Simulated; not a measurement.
# LiF (Griceite, Fm-3m): energy less the reference against strain, fitted and tested on a withheld row

System: LiF (Griceite, Fm-3m), 1 Li and 1 F in the cell. From the study “LiF (Griceite, Fm-3m) under biaxial strain in the (111) plane”.

Method: DFT LDA, scalar-relativistic, plane waves, PAW; PAW set soft_1. Settings shared by all rows: cutoff 420 eV. The PAW files were made for PBE; the program adapts parts of them to the functional of the run, but their partial waves stay those of PBE, an approximation that was not tested in this session. Only the zone centre was solved, so an instability at another wavevector cannot show here.

Stress is positive in compression; energies are extrapolated to zero smearing, and E0 is that at rest; the axis is the normal of the plane; the edges not held and the atoms are relaxed in each cell.

Results; the value marked ? is withheld:

```tsv
strain (%)	energy less the reference (meV/atom)
-4	16.62
-3	9.10
-2	3.93
-1	0.96
0	0.00
1	0.91
2	3.55
3	?
4	13.52
```

Q: What energy less the reference should the row at strain = 3 % hold? Fit a suitable law to the other rows.

**Law.** Counted from rest, the energy starts with the square of the strain, and a cubic term holds the first anharmonic part. In symbols, E = c2 x² + c3 x³, x in %, with energy less the reference in meV/atom.

**Fit.** Least squares on 7 rows gives c2 = 0.94109 and c3 = -0.024142.

```tsv
strain (%)	computed	fit	computed − fit
-4	16.62	16.603	0.017
-3	9.10	9.122	-0.022
-2	3.93	3.957	-0.027
-1	0.96	0.965	-0.005
1	0.91	0.917	-0.007
2	3.55	3.571	-0.021
4	13.52	13.512	0.008
```

The cubic term is negative, so stretching costs less than compression of the same size.

**Prediction.** At strain = 3 % the law predicts 7.818 meV/atom. The computed value is 7.81 meV/atom, 0.008 below the prediction. The row lies between fitted rows, so this is an interpolation. The miss is smaller than the rms residual of the fit, 0.017.

Wall times in the study that this comes from, which may hold more runs than are used here (LDA, LiF, 2 atoms, cutoff 420 eV), all on 4 threads of Arm Neoverse N1, shared host:

| run | k-mesh | runs | wall time |
| --- | --- | --- | --- |
| cell relaxation | 10×10×10 | 2 | 0.81 to 2.6 s each |
| cell relaxation | 12×12×12 | 9 | 1.6 to 5.5 s each |
| DFPT phonons | 12×12×12 | 9 | 6.2 to 11 s each |

[Logs are printed without paths, hosts, clocks, repeated set-up lines and the standing remarks that a program may print on its own settings, such as how far it seeks lower states.]

[Hosts, paths, dates, database ids (printed as entryN), source tags and the programs' standing remarks are cut or masked in the printed files.]
